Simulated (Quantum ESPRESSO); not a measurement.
Computed S K edges (Quantum ESPRESSO XSpectra, PBE, full core hole (charged cell), supercells with 5.8 to 7.2 Å between holes, Lorentzian half width 0.4 eV up to 4 eV, rising linearly to 1.75 eV at 25 eV (folded afterwards from narrower runs)) of these absorbers are given in random order:
A. CdS (Hawleyite, F-43m): 4 Cd at 2.53 Å (tetrahedral, site symmetry -43m)
B. CdS (Greenockite, P6_3mc): 1 Cd at 2.53 Å and 3 Cd at 2.54 Å (tetrahedral, site symmetry 3m)

Energy from 2465.8 eV of photon energy (total-energy differences plus the lowest empty eigenvalue of the charged cell, less 16.9 eV, the free-atom term for the hole's spin); mean of 1 over the first 20 eV. Such values are good to a few eV.

```
E (eV)  spectrum 1  spectrum 2
  -2.0        0.07        0.07
  -1.4        0.08        0.08
  -0.8        0.10        0.09
  -0.2        0.12        0.12
   0.4        0.18        0.17
   1.0        0.35        0.32
   1.6        0.59        0.55
   2.2        1.05        1.14
   2.8        1.47        1.76
   3.4        1.94        1.65
   4.0        1.63        1.47
   4.6        1.44        1.80
   5.2        1.29        1.38
   5.8        1.41        1.44
   6.4        1.37        1.51
   7.0        1.32        1.24
   7.6        1.37        0.92
   8.2        1.01        0.81
   8.8        0.81        0.83
   9.4        0.74        0.80
  10.0        0.65        0.70
  10.6        0.60        0.67
  11.2        0.65        0.73
  11.8        0.73        0.81
  12.4        0.87        0.92
  13.0        1.03        1.04
  13.6        1.15        1.13
  14.2        1.21        1.13
  14.8        1.20        1.09
  15.4        1.15        1.04
  16.0        1.02        0.98
  16.6        0.91        0.93
  17.2        0.84        0.88
  17.8        0.80        0.84
  18.4        0.77        0.80
  19.0        0.76        0.78
  19.6        0.79        0.78
  20.2        0.83        0.79
  20.8        0.86        0.82
  21.4        0.86        0.86
  22.0        0.86        0.91
  22.6        0.88        0.97
  23.2        0.94        1.01
  23.8        1.01        1.05
  24.4        1.08        1.07
  25.0        1.12        1.09
  25.6        1.12        1.10
  26.2        1.12        1.09
  26.8        1.10        1.06
  27.4        1.08        1.04
  28.0        1.04        1.02
  28.6        1.00        1.01
  29.2        0.98        1.01
  29.8        0.99        1.02
  30.4        1.01        1.02
  31.0        1.02        1.01
  31.6        1.01        0.99
```

The database entry behind the starting cell differs from later determinations by our own check (about 0.35 % long), so it need not match the best structure at ambient conditions.

Which spectrum belongs to which crystal?

Spectrum 1 is A (rising edge 2467.5 eV, maxima 3.4 eV (1.94) and 6.1 eV (1.49) above its zero). Spectrum 2 is B (rising edge 2467.5 eV, maxima 2.8 eV (1.78) and 4.3 eV (1.88) above its zero). After the best relative shift (up to 4 eV allowed) the shapes differ by 12 % r.m.s. (of the curve's own r.m.s. level). Between 0 and 20 eV on the axis shown, they part most near 7.6 eV, where CdS (Hawleyite, F-43m) is higher by 0.5. The rising edges coincide within 0.3 eV. The computed edges of the forms differ. How much of a difference is left by the finite cells wasn't tested for these crystals.

 Lifetime broadening is put in by hand, and intensities beyond about 20 eV depend on it. Some cells keep the holes under 6.5 Å apart, so shapes are probably not fully converged. The structures are entries of the Crystallography Open Database, used as given.

Wall times in the study that this comes from, which may hold more runs than are used here (PBE, CdS), on shared hosts:

| program | run | atoms | k-mesh | cutoff | core hole | hardware | wall time |
| --- | --- | --- | --- | --- | --- | --- | --- |
| Quantum ESPRESSO's pw.x | SCF | 4 | 7×7×4 | 44 Ry | – | 4 MPI ranks of Arm Neoverse V1 | 22 s |
| Quantum ESPRESSO's pw.x | SCF | 12 | 3×3×3 | 44 Ry | – | 4 MPI ranks of Arm Neoverse V1 | 71 s |
| Quantum ESPRESSO's ld1.x | pseudopotential | 12 | – | – | FCH | 1 thread of Arm Neoverse V1 | 0.69 s |
| Quantum ESPRESSO's pw.x | SCF | 12 | 3×3×3 | 44 Ry | FCH | 4 MPI ranks of Arm Neoverse V1 | 63 s |
| Quantum ESPRESSO's xspectra.x | absorption spectrum | 12 | 4×4×4 | 44 Ry | FCH | 4 MPI ranks of Arm Neoverse V1 | 2.6 min |
| Quantum ESPRESSO's pw.x | SCF | 2 | 8×8×8 | 44 Ry | – | 4 MPI ranks of Arm Neoverse V2 | 7 s |
| Quantum ESPRESSO's pw.x | SCF | 8 | 3×3×3 | 44 Ry | – | 4 MPI ranks of Arm Neoverse V2 | 24 s |
| Quantum ESPRESSO's ld1.x | pseudopotential | 8 | – | – | FCH | 1 thread of Arm Neoverse V2 | 0.68 s |
| Quantum ESPRESSO's pw.x | SCF | 8 | 3×3×3 | 44 Ry | FCH | 4 MPI ranks of Arm Neoverse V2 | 28 s |
| Quantum ESPRESSO's xspectra.x | absorption spectrum | 8 | 4×4×4 | 44 Ry | FCH | 4 MPI ranks of Arm Neoverse V2 | 29 s |
| Quantum ESPRESSO's pw.x | SCF | 8 | 3×3×3 | 44 Ry | XCH | 4 MPI ranks of Arm Neoverse V2 | 23 s |

Each time is that of one step. Some steps read the files of earlier runs, which need not all be listed here.

[Logs are printed without paths, hosts, clocks, repeated set-up lines and the standing remarks that a program may print on its own settings, such as how far it seeks lower states.]

[Hosts, paths, dates, database ids (printed as entryN), source tags and the programs' standing remarks are cut or masked in the printed files.]

[This study's Quantum ESPRESSO runs used version 7.5.]
